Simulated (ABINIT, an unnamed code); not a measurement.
An input for ABINIT 10.8.3.22 (patched build) (CsCaH3 (Pm-3m)):

```
acell 3*1.0 Angstrom
rprim 
  4.621186000000 0.000000000000 0.000000000000
  0.000000000000 4.621186000000 0.000000000000
  0.000000000000 0.000000000000 4.621186000000
ntypat 3
znucl 55 20 1
natom 5
typat 1 2 3 3 3
xred 
  0.000000000000 0.000000000000 0.000000000000
  0.500000000000 0.500000000000 0.500000000000
  0.500000000000 0.000000000000 0.500000000000
  0.000000000000 0.500000000000 0.500000000000
  0.500000000000 0.500000000000 0.000000000000
pp_dirpath "pseudos"
pseudos "Cs.upf, Ca.upf, H.upf"
ecut 31
ngkpt 4 4 4
nshiftk 1
shiftk 0.11 0.21 0.31
kptopt 3
chksymbreak 0
istwfk *1
occopt 1
irdwfk 1
optdriver 99
bs_calctype 1
mbpt_sciss 2.246 eV
bs_loband 9
nband 20
bs_exchange_term 1
bs_coulomb_term 21
bs_coupling 0
bs_algorithm 2
bs_freq_mesh 0 11 0.1 eV
zcut 0.15 eV
ecuteps 3
ecutwfn 15.5
inclvkb 2
mdf_epsinf 3.63
irdden 1
bs_haydock_niter 300
bs_haydock_tol -0.02 0
indata_prefix "in"
outdata_prefix "out"
tmpdata_prefix "tmp"
```

```sh
abinit run.abi > log
```

Estimate wall time and host memory on 1 MPI rank of Arm Neoverse V2, shared host.

It took 3.9 min; on shared hardware allow 2 min to 7.9 min. Peak host memory was 0.45 GiB.

The kernel grows as the square of the matrix size, and full diagonalisation as its cube.

[Paths, hosts, dates, memory and timing lines, banners, echoed tables and standing remarks are left out of the program output.]

[Logs are printed without paths, hosts, clocks, repeated set-up lines and the standing remarks that a program may print on its own settings, such as how far it seeks lower states.]

[Runs of the session that timed out or met a known fault of the program may be left out.]

[Hosts, paths, dates, database ids (printed as entryN), source tags and the programs' standing remarks are cut or masked in the printed files.]

[G0W0 gaps are taken among the corrected bands and points alone; a level outside them can change the order at an edge.]

[Where the unnamed code stands beside ABINIT at settings called matched, ABINIT's density can come from a denser mesh and the files from another edition; pairs whose starting gaps differed by over 0.03 eV were left out, so agreement reads better than it is.]
